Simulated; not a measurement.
# How H2CClF absorbs and reflects light, part 2 of 2

Wanted: where H2CClF starts to absorb, how strongly, and its refractive index.

DFT, PBE, plane-wave PAW, default files, scalar-relativistic, independent-particle optical response without local fields.

So far, electronic dielectric constant ε∞, mean over x, y and z (by symmetry where fewer were run): step 3 (spectrum) 2.53.

### Step 4. Static response with local fields

Perturbation theory gives the static response with local fields and the functional's kernel, and it needs no empty bands.

This step: DFT, PBE, plane-wave PAW, default files, scalar-relativistic, static field response by perturbation theory with local fields.

input.yaml reads:

```yaml
crystal:
  lattice:
    - [5.0206, 0.0, 0.0]
    - [0.0, 4.1477, 0.0]
    - [-2.1143188253, 0.0, 6.4288463713]
  atoms:
    - { symbol: Cl, position: [0.8301, 0.5061, 0.6339] }
    - { symbol: Cl, position: [0.1699, 0.0061, 0.3661] }
    - { symbol: F, position: [0.7372, 0.4575, 0.986] }
    - { symbol: F, position: [0.2628, 0.9575, 0.014] }
    - { symbol: C, position: [0.6494, 0.6398, 0.8084] }
    - { symbol: C, position: [0.3506, 0.1398, 0.1916] }
    - { symbol: H, position: [0.428, 0.606, 0.735] }
    - { symbol: H, position: [0.572, 0.106, 0.265] }
    - { symbol: H, position: [0.708, 0.8911, 0.85] }
    - { symbol: H, position: [0.292, 0.3911, 0.15] }
kpoints:
  mp_grid: { grid: [5, 6, 4] }
scf:
  occupations: { method: fixed }
hamiltonian:
  xc: pbe
  pseudopotentials: { kind: paw }
dielectric: {}
```

The run is started by

```sh
dft run input.yaml --threads 4 --pin off --max-ram 8192MiB --backend cpu --events-out ev --progress --plain --runs-dir out
```

Numbers of over 12 decimals in the logs are rounded to 6 here.

Output:

```text
[...]
Crystal: 10 atoms, lattice volume = 133.874 Å³
Basis set: ecut = 420 eV, 2603 PW (Γ), exchange–correlation on 72×60×96 points (8 copies of the dense FFT grid, shifted against one another)
Bands: 30, of which v1, the nominal top of the filled ones, is band 20 counted from 1 (19 counted from 0)
Symmetry: 2 space group operations
k-points: 62 of 120 (irreducible under 1 space group operation, time reversal used)
[...]
SCF iter   1: F=—  HF=-4341.585086 eV  |F-HF|=—  |Δ(HF+E_count)|=         —  Δρ=1.54e-3  dr2=8.36e-4  ethr=1.77e-3  ⟨swp⟩=5.1  Hψ=7401  notcnv=0  defer=496
[...]
SCF iter   9: F=-4341.587210 eV  HF=-4341.587210 eV  |F-HF|=4.55e-12  |Δ(HF+E_count)|=  2.62e-10  Δρ=1.60e-7  dr2=2.67e-11  ethr=1.00e-12  ⟨swp⟩=7.9  Hψ=9263  notcnv=0
SCF 1 converged in 9 iterations: F = -4341.587210 eV  dr2 = 2.67e-11
[...]
DFPT response loops at Γ: preconditioner auto → none (the input reference at scf.mixing.eps_inf says where Resta's filter doesn't serve); β = 0.50; Broyden in place of MSR1
SCF converged after 9 iterations
Free energy (F): -4341.587210 eV
[...]
Internal energy: -4341.587210 eV  (E = F + TS)
E sigma→0 (E₀):  -4341.587210 eV
Fermi energy:    -0.679475 eV
[...]
--- Band table (eV; the first three rows and the last of 62) ---
  k-point 0: bands = [... 16 lower, -1.4206, -1.3266, -1.3142, -0.8769, 5.6768, 6.0162, 6.4682, 7.7162, ... 6 higher]
  k-point 1: bands = [... 16 lower, -1.4738, -1.3041, -1.2539, -0.8862, 5.7038, 5.9324, 6.5826, 7.4522, ... 6 higher]
  k-point 2: bands = [... 16 lower, -1.4929, -1.3029, -1.1991, -0.8994, 5.7765, 5.8138, 6.7560, 7.1648, ... 6 higher]
  k-point 61: bands = [... 16 lower, -1.4821, -1.2147, -0.7986, -0.7285, 5.4884, 5.9948, 7.0229, 7.5311, ... 6 higher]
--- Dielectric response (ions clamped): 3 representative field directions + reference, on 62 of 120 k-points (Σ response iterations 30) ---
  k mesh reduced under 1 symmetry operation, with k and −k counted as one. Each operation leaves every solved perturbation unchanged. A smaller set is not considered because the run solves the response to a homogeneous field
  ε∞ (high-frequency dielectric tensor):
        2.276507     0.000000    -0.180725
        0.000000     2.130936    -0.000000
       -0.180725    -0.000000     2.284861
  Born effective charges Z* (e; rows j = field, columns β = displacement):
    site 0:
        -0.52713    0.11476    0.24065
         0.04040   -0.22129   -0.01775
         0.34731   -0.13842   -0.51416
    site 1:
        -0.52713   -0.11476    0.24065
        -0.04040   -0.22129    0.01775
         0.34731    0.13842   -0.51416
    site 2:
        -0.35563   -0.11840    0.26854
         0.02632   -0.57187    0.32416
         0.02502    0.53191   -1.20554
    site 3:
        -0.35563    0.11840    0.26854
        -0.02632   -0.57187   -0.32416
         0.02502   -0.53191   -1.20554
    site 4:
         0.80701   -0.09863   -0.64161
        -0.18177    0.66021   -0.19215
        -0.45224   -0.30466    1.66661
    site 5:
         0.80701    0.09863   -0.64161
         0.18177    0.66021    0.19215
        -0.45224    0.30466    1.66661
    site 6:
         0.03924    0.00578    0.07796
         0.03253    0.07694   -0.01025
        -0.00100   -0.04111    0.02844
    site 7:
         0.03924   -0.00578    0.07796
        -0.03253    0.07694    0.01025
        -0.00100    0.04111    0.02844
    site 8:
         0.03651    0.02931    0.05446
         0.03530    0.05600   -0.06871
         0.08091    0.00405    0.02466
    site 9:
         0.03651   -0.02931    0.05446
        -0.03530    0.05600    0.06871
         0.08091   -0.00405    0.02466
  Z* charge neutrality: 5.018e-5 e pre-enforcement
  k-mesh period / interband length: 25.1 Å / 1.00 Å = 25.06 at k = (0.4000, 0.0000, 0.0000), direct gap 6.090 eV — 14 or more, which is no proof of convergence
```

Wall time 50 s (4 threads of Arm Neoverse V1, shared host); peak memory 1 GiB.

Numbers from this step:

```
electronic dielectric constant ε∞, mean over x, y and z (by symmetry where fewer were run) : 2.231
```

ε∞ with local fields:

```
 2.28  0.00 -0.18
 0.00  2.13  0.00
-0.18  0.00  2.28
```

Diagonal elements. Born, by row:

| atom | Z*xx (e) | Z*yy (e) | Z*zz (e) |
| --- | --- | --- | --- |
| Cl1 | -0.527 | -0.221 | -0.514 |
| Cl2 | -0.527 | -0.221 | -0.514 |
| F3 | -0.356 | -0.572 | -1.206 |
| F4 | -0.356 | -0.572 | -1.206 |
| C5 | 0.807 | 0.66 | 1.667 |
| C6 | 0.807 | 0.66 | 1.667 |
| H7 | 0.039 | 0.077 | 0.028 |
| H8 | 0.039 | 0.077 | 0.028 |
| H9 | 0.037 | 0.056 | 0.025 |
| H10 | 0.037 | 0.056 | 0.025 |

The principal values of the ε∞ with local fields are 2.10, 2.13 and 2.46.

### Step 5. Results

| Property | Result |
| --- | --- |
| gap on the path | 6.00 eV |
| least direct gap on the path | 6.03 eV |
| electronic dielectric constant ε∞, mean over x, y and z (by symmetry where fewer were run) (independent particles) | 2.53 |
| absorption onset, first axis (α over 10⁴ cm⁻¹, or the direct gap if that lies higher) | 6.09 eV |
| main peak of Im epsilon, first axis | 8.26 eV |
| electronic dielectric constant ε∞, mean over x, y and z (by symmetry where fewer were run) (static response with local fields) | 2.23 |

**Reading.** At this level (PBE, independent particles) H2CClF has a mean ε∞ = 2.53 (2.23 with local fields) and n = 1.61 at 1550 nm (E ∥ x); absorption sets in near 6.1 eV, and Im ε peaks at 8.3 eV (E ∥ x). The gap on the path, 6.00 eV, is indirect by a hair: the least direct gap lies 31 meV higher. The absorption coefficient passes 10⁴ cm⁻¹ at 6.09 eV, in the ultraviolet, so the visible is passed. Distinct maxima of Im ε, read by a parabola through the highest points, lie at 8.26 eV (5.7), 8.49 eV (5.3), 9.64 eV (3.1) and 11.57 eV (5.4) for E ∥ x. The static values by axis are 2.60 (x), 2.37 (y), 2.64 (z). The f-sum over the summed bands holds 22.4 of the cell's 40 electrons outside the frozen cores, 12 of which lie in bands more than 12 eV below the Fermi level, whose transitions come at higher energies. Up to 14 eV the strength has a mean oscillator energy of 10.0 eV, and these transitions give 73 % of ε∞ − 1 along x; the rest comes from higher ones. A film 1 µm thick would pass 90 % of daylight and look colourless in transmission (x = 0.313, y = 0.330). With local fields and the functional's kernel the static response is 2.23 against 2.53 for independent particles (-12 %). In the base spectrum excitons and phonon-assisted transitions are missing, and so are local fields; PBE gaps are as a rule too small, which pulls the onset down and ε∞ up. In the base run ε includes the program's bounded estimate of what the bands above those summed add.

[Logs are printed without paths, hosts, clocks, repeated set-up lines and the standing remarks that a program may print on its own settings, such as how far it seeks lower states.]

[Hosts, paths, dates, database ids (printed as entryN), source tags and the programs' standing remarks are cut or masked in the printed files.]
